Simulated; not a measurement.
## BeB2 (P6/mmm): phonon inputs changed

Which inputs matter for the phonons of BeB2 (P6/mmm), and which break the run?

Program: an electronic-structure code. Level of theory: DFT PBEsol, scalar-relativistic, plane waves, PAW. Results are calculated unless marked as measured.

**1. Set-up**

It takes space group P6/mmm (No. 191, hexagonal). Conventional cell: a = 2.921 Å, b = 2.921 Å, c = 2.855 Å, α = 90.00°, β = 90.00°, γ = 120.00°. Nearest to Be lie 12 B at 2.21 Å. B has 3 B at 1.69 Å and 6 Be at 2.21 Å nearest. Farther neighbours are not listed.

**2. Modes at Γ**

The cell comes from relaxations at this level that are not shown. The zone centre comes first: it holds the modes that light can see, as far as symmetry allows. No field response is asked, since the mesh shows no gap.

Input file input.yaml:

```yaml
crystal:
  lattice:
    - [2.921252661, 0.0, 0.0]
    - [-1.4606263305, 2.5298790153, 0.0]
    - [0.0, 0.0, 2.8553769829]
  atoms:
    - { symbol: Be, position: [0.0, 0.0, 0.0] }
    - { symbol: B, position: [0.3333333333, 0.6666666667, 0.5] }
    - { symbol: B, position: [0.6666666667, 0.3333333333, 0.5] }
kpoints:
  mp_grid: { grid: [15, 15, 16] }
hamiltonian:
  xc: pbesol
scf:
  occupations: { method: methfessel_paxton, width: 0.15 }
output:
  eigenvalues: true
phonons:
  method: dfpt
```

Run with:

```sh
$ dft run input.yaml --threads 4 --pin off --max-ram 7168MiB --backend cpu --events-out ev --progress --plain --runs-dir out
```

Numbers of over 12 decimals in the logs are rounded to 6 here.

Log:

```text
zone centre: on kpoints.mp_grid the ground state, and the responses unless they are solved on pairs of k-points, stand on 576 of the mesh's 3600 k-points, reduced under 4 symmetry operations, with k and −k counted as one. Each operation leaves every solved displacement unchanged or reverses it
Engine: dft, aarch64-unknown-linux-gnu
Pseudopotentials: kind: paw
Pseudopotential: Be, paw, valence charge 2, recommended cutoff 420 eV (normal), Be.paw
Pseudopotential: B, paw, valence charge 3, recommended cutoff 420 eV (normal), B.paw
Functional definition: PBEsol
  exchange = pbesol_x
  correlation = pbesol_c
Crystal: 3 atoms, lattice volume = 21.102 Å³
Basis set: ecut = 420 eV, 405 PW (Γ), exchange–correlation on 40×40×40 points (8 copies of the dense FFT grid, shifted against one another)
Bands: 8, of which v1, the nominal top of the filled ones, is band 4 counted from 1 (3 counted from 0)
Symmetry: 24 space group operations
k-points: 576 of 3600 (irreducible under 4 space group operations, time reversal used)
Non-local potential: Be, projectors of the file, l = 0: 2, l = 1: 2, l = 2: 1
Non-local potential: B, projectors of the file, l = 0: 2, l = 1: 2, l = 2: 1
PAW form: soft (Blöchl's): semilocal exchange-correlation on the pseudo side does not see the compensation charge
PAW frozen core: Be, regenerated for the run's functional, and the local potential with it (the file was generated under x = pbe(κ = 0.804, μ = 0.219515), c = pbe(β = 0.066725))
PAW frozen core: B, regenerated for the run's functional, and the local potential with it (the file was generated under x = pbe(κ = 0.804, μ = 0.219515), c = pbe(β = 0.066725))
PAW one-centre angular grid: Be, 110 points (default); XC on 64 Gauss nodes
PAW one-centre angular grid: B, 110 points (default); XC on 64 Gauss nodes
Initial density: superposition of atomic densities (neutral atoms: chi_scale 0, normalization atom), corrected by the library's trained network
Initial wavefunctions: pseudopotential atomic-orbital guess
Functional: x = pbesol(κ = 0.804, μ = 0.123457), c = pbesol(β = 0.046)
SCF iter   1: F=—  HF=-395.358253 eV  |F-HF|=—  |Δ(HF+E_count)|=         —  Δρ=3.60e-3  dr2=2.78e-3  ethr=1.77e-3  ⟨swp⟩=5.2  Hψ=33622  notcnv=0
preconditioner: auto → none  [metal: Δε(μ)=0.006 eV  Ē_g=12.464 eV  σ=0.150 eV  W_gap=0.03  n_scr=2 (ndim 8)  ℏωp=22.9 eV  f_vac=0.000  D(μ)=0.49/eV (n_scr^D=0)  sad-step TF]
SCF iter   2: F=—  HF=-395.357664 eV  |F-HF|=—  |Δ(HF+E_count)|=   5.89e-4  S|Δr|=    0.00e0  Δρ=2.17e-3  dr2=1.05e-3  ethr=3.47e-5  ⟨swp⟩=1.0  Hψ=9216  notcnv=0
SCF iter   3: F=—  HF=-395.357346 eV  |F-HF|=—  |Δ(HF+E_count)|=   3.18e-4  S|Δr|=    0.00e0  Δρ=1.26e-4  dr2=1.79e-6  ethr=1.31e-5  ⟨swp⟩=2.2  Hψ=6748  notcnv=0
SCF iter   4: F=—  HF=-395.357346 eV  |F-HF|=—  |Δ(HF+E_count)|=   7.18e-8  S|Δr|=    0.00e0  Δρ=3.15e-5  dr2=3.12e-7  ethr=2.23e-8  ⟨swp⟩=2.2  Hψ=6661  notcnv=0
SCF iter   5: F=—  HF=-395.357346 eV  |F-HF|=—  |Δ(HF+E_count)|=   1.32e-7  S|Δr|=    0.00e0  Δρ=9.80e-6  dr2=2.96e-8  ethr=3.90e-9  ⟨swp⟩=2.2  Hψ=6565  notcnv=0
SCF iter   6: F=—  HF=-395.357346 eV  |F-HF|=—  |Δ(HF+E_count)|=   1.04e-8  S|Δr|=    0.00e0  Δρ=2.58e-6  dr2=2.05e-9  ethr=3.70e-10  ⟨swp⟩=2.1  Hψ=6516  notcnv=0
SCF iter   7: F=—  HF=-395.357346 eV  |F-HF|=—  |Δ(HF+E_count)|=  7.48e-10  S|Δr|=    0.00e0  Δρ=3.78e-7  dr2=4.41e-11  ethr=2.56e-11  ⟨swp⟩=2.1  Hψ=6575  notcnv=0
SCF iter   8: F=-395.357346 eV  HF=-395.357346 eV  |F-HF|=5.68e-14  |Δ(HF+E_count)|=  1.64e-11  S|Δr|=    0.00e0  Δρ=2.76e-8  dr2=2.32e-13  ethr=1.00e-12  ⟨swp⟩=5.4  Hψ=17120  notcnv=0
the search or the solves at the SCF's close seem to have found levels that the self-consistency loop had missed (the run counts 1). By its estimate they hold under 1e-12 electrons; where the run keeps them, the occupations were computed again with them
SCF 1 converged in 8 iterations: F = -395.357346 eV  dr2 = 2.32e-13
  greatest PAW one-centre occupation: 0.544 electrons in one spin orbital (limit 2), on the B atom at site 2 (counted from 0), in its partial waves of l = 0
DFPT response loops at Γ: preconditioner auto → Kerker (q_TF=auto, 2.321 Å⁻¹) (partly filled bands, converged f_vac=0.000); β = 1.00, the filter's whole step (`scf.mixing.beta` (0.50) is not read by the response loops under this deck's `scf.mixing.preconditioner`; to damp them name `kerker` or `kerker_dos`, under which they read `scf.mixing.beta`, and type it under 1.00, their step now; both keys bind the ground state too); Broyden in place of MSR1
SCF converged after 8 iterations
Stability not checked: this state was not tested for a lower state beside it, because cold or Methfessel-Paxton smearing, or corrected tetrahedra, fill the levels in a way that the test cannot read (fill_not_monotonic; see scf.lower_state_search)
Free energy (F): -395.357346 eV
Harris-Foulkes:  -395.357346 eV  (|F-HF|=5.68e-14)
Internal energy: -395.357145 eV  (E = F + TS)
E sigma→0 (E₀):  -395.357296 eV
Entropy (-TS):   -0.000202 eV (-0.067 meV/atom)
Fermi energy:    9.670122 eV
--- Per-component energies (eV) ---
  E_band       = 29.513351
  E_kinetic    = 120.376367
  E_local      = -38.607512  (includes V_loc(G=0)·N_el)
  E_nonlocal   = 27.244513
  E_hartree    = 12.712350
  E_xc         = -84.531503
  E_vxc        = -98.255944  (∫ρ·V_xc dr)
  E_paw        = -208.071817  (= ΣΔE_a)
  E_vpaw       = -6.668765  (= ΣTr[D̂ρ^β])
  E_aug_tail   = -0.000005  (compensation charges beyond the density's cutoff)
  E_ewald      = -224.518491
  E_core_change = 0.038953  (= ΣΔE_core)
  E_smearing   = -0.000202  (= −TS)
  E_closure    = -0.000000  (closes the sum)
  Σ components = -395.357346   (vs F -395.357346, Δ=0.00e0)
--- Band table (eV; the first three rows and the last of 576) ---
  k-point 0: bands = ["-4.9052", "7.4372", "9.5334", "9.5334", "13.3089", "13.3089", "15.2327", "19.1582"]
  k-point 1: bands = ["-4.8532", "7.0448", "9.5625", "9.5625", "13.3756", "13.3756", "15.7439", "19.1067"]
  k-point 2: bands = ["-4.6979", "6.0924", "9.6468", "9.6468", "13.5755", "13.5755", "17.0437", "18.9686"]
  k-point 575: bands = ["0.2654", "3.3905", "4.7053", "5.6270", "8.6603", "12.7989", "17.7991", "20.9800"]
--- Phonons (Γ-DFPT): 4 representative perturbations + reference, on 576 of 3600 k-points (Σ response iterations 10) ---
  k mesh reduced under 4 symmetry operations, with k and −k counted as one. Each operation leaves every solved displacement unchanged or reverses it
  ASR residual: 6.561e-5 → 0.000e0 eV/Å²; symmetrization residual: 1.863e-7 eV/Å²
  ASR residual per site (eV/Å²): 6.56e-5 1.53e-5 1.53e-5
  Γ frequencies (cm⁻¹): 0.00 0.00 0.00 220.54 335.48 335.48 635.25 889.59 889.59
  non-analytic LO–TO correction: not included (Born effective charges unavailable; polar crystals: no LO–TO splitting at Γ)
```

It took 8 s on 4 threads of Arm Neoverse V2, shared host; peak memory 0.59 GiB.

The column dr2 measures how far the density is from self-consistency, as an energy; F and HF (Harris–Foulkes) agree once it is small.

Numbers from this step:

| Property | Result |
| --- | --- |
| volume per atom | 7.034 Å³ |
| gap on the k-mesh | 0 eV |
| sum-rule residual before enforcement | 6.56e-5 eV/Å² |
| point group | 6/mmm |
| highest optical mode at the zone centre (no LO-TO term) | 889.6 cm⁻¹ |
| lowest optical zone-centre mode | 220.5 cm⁻¹ |

Patterns of degenerate modes are one choice out of their space. The modes at Γ (shares of kinetic energy by element, %):

```tsv
mode	frequency (cm⁻¹)	symmetry	Be %	B %
1	0.0	acoustic	29	71
2	0.0	acoustic	29	71
3	0.0	acoustic	29	71
4	220.5	A2u	71	29
5	335.5	E1u	71	29
6	335.5	E1u	71	29
7	635.2	B1g	0	100
8	889.6	E2g	0	100
9	889.6	E2g	0	100
```

Displacements in mode 4 (220.5 cm⁻¹), the largest set to 1:
```
Be1  0.00  0.00  1.00
B2   0.00  0.00 -0.42
B3   0.00  0.00 -0.42
```

Displacements in mode 9 (889.6 cm⁻¹), the largest set to 1:
```
Be1  0.00  0.00  0.00
B2  -0.07 -1.00  0.00
B3   0.07  1.00  0.00
```

Before it was imposed, the acoustic sum rule was missed by 6.6e-5 eV/Å². Small misses are needed for a sound result but don't prove that mesh and cutoff are converged. The lowest optical mode is real, 221 cm⁻¹.

**3. Phonons on a q mesh**

Stability and thermal properties need the whole zone. Linear response on a 3×3×4 q mesh gives force constants as far as a supercell of that size would.

input.yaml, as its differences from that of step 2:

```diff
@@ -19 +19,9 @@
   method: dfpt
+  qmesh: [3, 3, 4]
+  temperatures: { t_max: 1000, t_step: 50 }
+  qpath:
+    path:
+      - [[0.0, 0.0, 0.0], [0.5, 0.0, 0.0], [0.33333333, 0.33333333, 0.0], [0.0, 0.0, 0.0], [0.0, 0.0, 0.5], [0.5, 0.0, 0.5], [0.33333333, 0.33333333, 0.5], [0.0, 0.0, 0.5]]
+      - [[0.5, 0.0, 0.5], [0.5, 0.0, 0.0]]
+      - [[0.33333333, 0.33333333, 0.5], [0.33333333, 0.33333333, 0.0]]
+    npoints: 10
```

Log:

```text
Warning: phonons: the dynamical matrix that this run interpolates holds no multipole term above the dipole-dipole one, and a site of this crystal is no centre of inversion, so its interpolated transverse optical and acoustic branches and sound speeds can stay off near Gamma, and the density of states and the thermodynamics with them. What a run solves at a wave vector of phonons.qpoints, Gamma apart, where the deck admits one, is free of this, and under fd what a larger phonons.supercell samples
[...]
Crystal: 3 atoms, lattice volume = 21.102 Å³
Basis set: ecut = 420 eV, 405 PW (Γ), exchange–correlation on 40×40×40 points (8 copies of the dense FFT grid, shifted against one another)
Bands: 8, of which v1, the nominal top of the filled ones, is band 4 counted from 1 (3 counted from 0)
Symmetry: 24 space group operations
k-points: 243 of 3600
[...]
SCF iter   1: F=—  HF=-395.358257 eV  |F-HF|=—  |Δ(HF+E_count)|=         —  Δρ=3.60e-3  dr2=2.78e-3  ethr=1.77e-3  ⟨swp⟩=5.2  Hψ=14161  notcnv=0
[...]
SCF iter   8: F=-395.357346 eV  HF=-395.357346 eV  |F-HF|=0.00e0  |Δ(HF+E_count)|=  9.66e-12  S|Δr|=    0.00e0  Δρ=2.21e-8  dr2=1.42e-13  ethr=1.00e-12  ⟨swp⟩=5.3  Hψ=6995  notcnv=0
[...]
SCF 1 converged in 8 iterations: F = -395.357346 eV  dr2 = 1.42e-13
[...]
iter 1 solved again at ethr=4.20e-8 eV; its pass at ethr=3.10e-3 eV (dr2=3.36e-6 eV) is discarded
SCF iter   1: F=—  HF=-395.357346 eV  |F-HF|=—  |Δ(HF+E_count)|=         —  Δρ=1.14e-7  dr2=1.62e-12  ethr=4.20e-8  ⟨swp⟩=2.8  Hψ=19365  notcnv=0
eigensolver tolerance schedule: the retry pair's looser diagonalisation over-reported the residual by 2079012.40 of it (diagonalisation noise at an unbounded share of the residual, at the tolerance the schedule requests for it); recorded, not acted on — ethr = c·dr2/N_el stays at c = 1.0e-1
[...]
SCF iter   2: F=—  HF=-395.357346 eV  |F-HF|=—  |Δ(HF+E_count)|=   1.96e-7  S|Δr|=    0.00e0  Δρ=6.09e-8  dr2=7.90e-13  ethr=1.00e-12  ⟨swp⟩=4.7  Hψ=7764  notcnv=0
SCF iter   3: F=-395.357346 eV  HF=-395.357346 eV  |F-HF|=1.14e-13  |Δ(HF+E_count)|=  5.68e-14  S|Δr|=    0.00e0  Δρ=3.78e-8  dr2=2.56e-13  ethr=1.00e-12  ⟨swp⟩=1.0  Hψ=4875  notcnv=0
SCF 2 converged in 3 iterations: F = -395.357346 eV  dr2 = 2.56e-13
phonons: the bands overlap, so this run is a metal and interpolates without the dipole-dipole term. If the crystal is really an insulator or semiconductor, its LO-TO splitting is missing
NSCF: frozen V_eff on 243 k-points
WARN: eigensolver did not converge in 2 slots of this pass, the one above among them; of largest residual over every band (k=201): 1 band(s) unlocked (lowest unlocked band 7, counted from 0; max residual 7.21e-6 eV among the unlocked bands, 7.21e-6 eV over every band); of lowest unlocked band (k=165): band 7
[...]
DFPT response loops at q = (0, 0, 0) (fractional): preconditioner auto → Kerker (q_TF=auto, 2.321 Å⁻¹) (partly filled bands, converged f_vac=0.000); β = 1.00, the filter's whole step (`scf.mixing.beta` (0.50) is not read by the response loops under this deck's `scf.mixing.preconditioner`; to damp them name `kerker` or `kerker_dos`, under which they read `scf.mixing.beta`, and type it under 1.00, their step now; both keys bind the ground state too); Broyden in place of MSR1
[...]
SCF converged after 8 iterations
[...]
Free energy (F): -395.357346 eV
[...]
Internal energy: -395.357145 eV  (E = F + TS)
E sigma→0 (E₀):  -395.357296 eV
Entropy (-TS):   -0.000202 eV (-0.067 meV/atom)
Fermi energy:    9.670122 eV
[...]
--- Band table (eV; the first three rows and the last of 243) ---
[...]
--- Phonons (Γ-DFPT): 4 representative perturbations + reference (Σ response iterations 10) ---
  ASR residual: 6.765e-5 → 0.000e0 eV/Å²; symmetrization residual: 1.773e-7 eV/Å²
  ASR residual per site (eV/Å²): 6.76e-5 1.20e-5 1.20e-5
  Γ frequencies (cm⁻¹): 0.00 0.00 0.00 220.54 335.48 335.48 635.25 889.59 889.59
--- Phonons (arbitrary-q DFPT): 9 irreducible q on the 3×3×4 mesh ---
  q = [0.0000, 0.0000, 0.0000] (star 1, of the zone-centre solve; hermiticity 2.16e-8, symmetrization 3.92e-15): 0.00 0.00 0.00 220.54 335.48 335.48 635.25 889.59 889.59
  q = [0.0000, 0.0000, 0.2500] (star 2, 4 solved perturbations in 2912 linear systems a pass and spin channel, the states on 1024 of 3600 k-point pairs; hermiticity 1.99e-8, symmetrization 1.14e-12): 51.12 51.12 272.28 284.87 284.87 344.90 575.09 886.21 886.21
[...]
q = [0.0000, 0.3333, 0.0000] (star 6, 6 solved perturbations on 1080 of 3600 k-point pairs; hermiticity 9.79e-9, symmetrization 2.40e-10): 91.50 217.83 224.98 266.25 374.24 550.97 682.53 959.82 967.25
[...]
sum rule: each row above includes the acoustic sum rule's correction from the zone centre's row sums; it moved no ω² by more than (1.43 cm⁻¹)²
  mesh force constants: q→R imaginary residual 0.00e0; ASR residual 6.765e-5 → 0.000e0 eV/Å²; symmetrization residual 2.487e-14 eV/Å²
  interpolated dispersion: 93 rows × 9 modes
  density of states and harmonic sums: on the 24×24×24 q-mesh, interpolated from the force constants of a 3×3×4 supercell (no non-analytic term)
  largest difference from the sums on the solved wave vectors: F 3.62e-3 eV, S 7.41e-6 and C_V 6.33e-6 eV/K
  zero-point energy: 0.276273 eV/cell   skipped modes (ω ≤ 0): 18, of them read as no rigid motion or as one in doubt: 15 (9.549e-3 modes/cell left out, lowest -48.99 cm⁻¹)   left out of the sums: 1.09e-3 of the cell's modes: C_V's classical limit lies that fraction below 3 k_B per atom; for a crystal, a wire or a layer, F and S can be off by more, and a phonons.interpolated_qmesh denser along its periods is the remedy for the sampling
```

Wall time 1.7 min (4 threads); peak memory 1.1 GiB; 6.5 min of CPU time.

Numbers from this step:

* sum-rule residual before enforcement: 6.76e-5 eV/Å²
* lowest frequency on the path: -48.85 cm⁻¹
* highest frequency on the path or at a solved wavevector: 1005 cm⁻¹
* lowest mode on the q mesh (acoustic modes at Γ apart): 51.12 cm⁻¹

Frequencies (cm⁻¹) solved at each irreducible wavevector; negative means imaginary. Frequencies by wavevector, by row:

```tsv
q in reciprocal lattice units	star	mode 1	mode 2	mode 3	mode 4	mode 5	mode 6	mode 7	mode 8	mode 9
0 0 0	1	0	0	0	220.5	335.5	335.5	635.2	889.6	889.6
0 0 0.25	2	51.1	51.1	272.3	284.9	284.9	344.9	575.1	886.2	886.2
0 0 -0.5	1	94.2	94.2	114.9	114.9	168.8	389.2	426.2	733.7	733.7
0 0.3333 0	6	91.5	217.8	225	266.2	374.2	551	682.5	959.8	967.2
0 0.3333 0.25	12	214.4	231.5	259.6	316.8	369.4	474.4	685.9	947.1	982
0 0.3333 -0.5	6	232.3	243.9	355.8	368.6	384.5	425.6	693.4	944.6	1003
0.3333 0.3333 0	2	122.7	265.4	265.4	374.7	374.7	634	799	799	1004
0.3333 0.3333 0.25	4	243.7	250.7	250.7	396.4	396.4	646.8	809	809	996.7
0.3333 0.3333 -0.5	2	266.6	266.6	323.6	421.5	421.5	656.2	818.7	818.7	971.1
```

Symmetry leaves 9 wavevectors to solve. The lowest mode among them, the acoustic zeros apart, lies at q = (0, 0, 0.25) and is real, 51.1 cm⁻¹. Between them the interpolated path dips to 49i cm⁻¹.

**4. Test: Raman on, field off**

The change under test: Raman on, field off. Against the base run the input also has no q mesh and a cap on SCF iterations.

input.yaml, the sections that differ from step 3:

```yaml
scf:
  occupations: { method: methfessel_paxton, width: 0.15 }
  max_iter: 70
phonons:
  method: dfpt
  raman: true
  dielectric: false
# crystal, kpoints, hamiltonian, output: as in step 3
```

Log:

```text
Error: invalid value for `phonons.raman`: set without dielectric: true under method: dfpt — Raman tensors are formed of the response to a field; remove raman, or set dielectric: true
```

It took 0.02 s on 4 threads; peak memory 0.031 GiB.

The program refused the input before any cycle.

The program's message: “Error: invalid value for `phonons.raman`: set without dielectric: true under method: dfpt — Raman tensors are formed of the response to a field; remove raman, or set dielectric: true”

The fault put into the input: Raman tensors without the field response.

(Part 1 of 2 ends here.)

[Logs are printed without paths, hosts, clocks, repeated set-up lines and the standing remarks that a program may print on its own settings, such as how far it seeks lower states.]

[Hosts, paths, dates, database ids (printed as entryN), source tags and the programs' standing remarks are cut or masked in the printed files.]
